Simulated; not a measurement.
Entries from a set of simulations; values are calculated unless marked as measured.

**AlCo (Pm-3m): relaxing the cell for a phonon run**

Symmetry: Pm-3m, No. 221, cubic system. The conventional cell has a = 2.852 Å, b = 2.852 Å, c = 2.852 Å, α = 90.00°, β = 90.00°, γ = 90.00°. Nearest to Al lie 8 Co at 2.47 Å. Nearest to Co lie 8 Al at 2.47 Å. Farther neighbours are not listed.

```xyz
2
Lattice="2.8518 0.0000 0.0000 0.0000 2.8518 0.0000 0.0000 0.0000 2.8518" Properties=species:S:1:pos:R:3 pbc="T T T"
Al    0.0000    0.0000    0.0000
Co    1.4259    1.4259    1.4259
```

- method: DFT PBE, scalar-relativistic, plane waves, norm-conserving pseudopotentials
- program: unnamed code
- settings of one run: cutoff 1306.15 eV, 16×16×16 k-mesh, Methfessel-Paxton occupations, smearing width 0.15 eV
- cost: 3 runs, 5.3 min in all on 4 threads of Arm Neoverse N1, shared host (the runs of this entry)
- notes: The runs are without spin polarisation, although Co often carries a moment.
- space group after relaxation (within 0.01 Å): Pm-3m
- lattice constant a: 2.852 Å
- lattice constant b: 2.852 Å
- lattice constant c: 2.852 Å
- volume per atom: 11.6 Å³

The forces vanish by symmetry and the pressure is 0.005 GPa, within the tolerances set. The cell now holds 11.60 Å³/atom. The relaxation keeps the symmetry of its start, so it says nothing on stability against lower symmetry.

[Logs are printed without paths, hosts, clocks, repeated set-up lines and the standing remarks that a program may print on its own settings, such as how far it seeks lower states.]

[Hosts, paths, dates, database ids (printed as entryN), source tags and the programs' standing remarks are cut or masked in the printed files.]
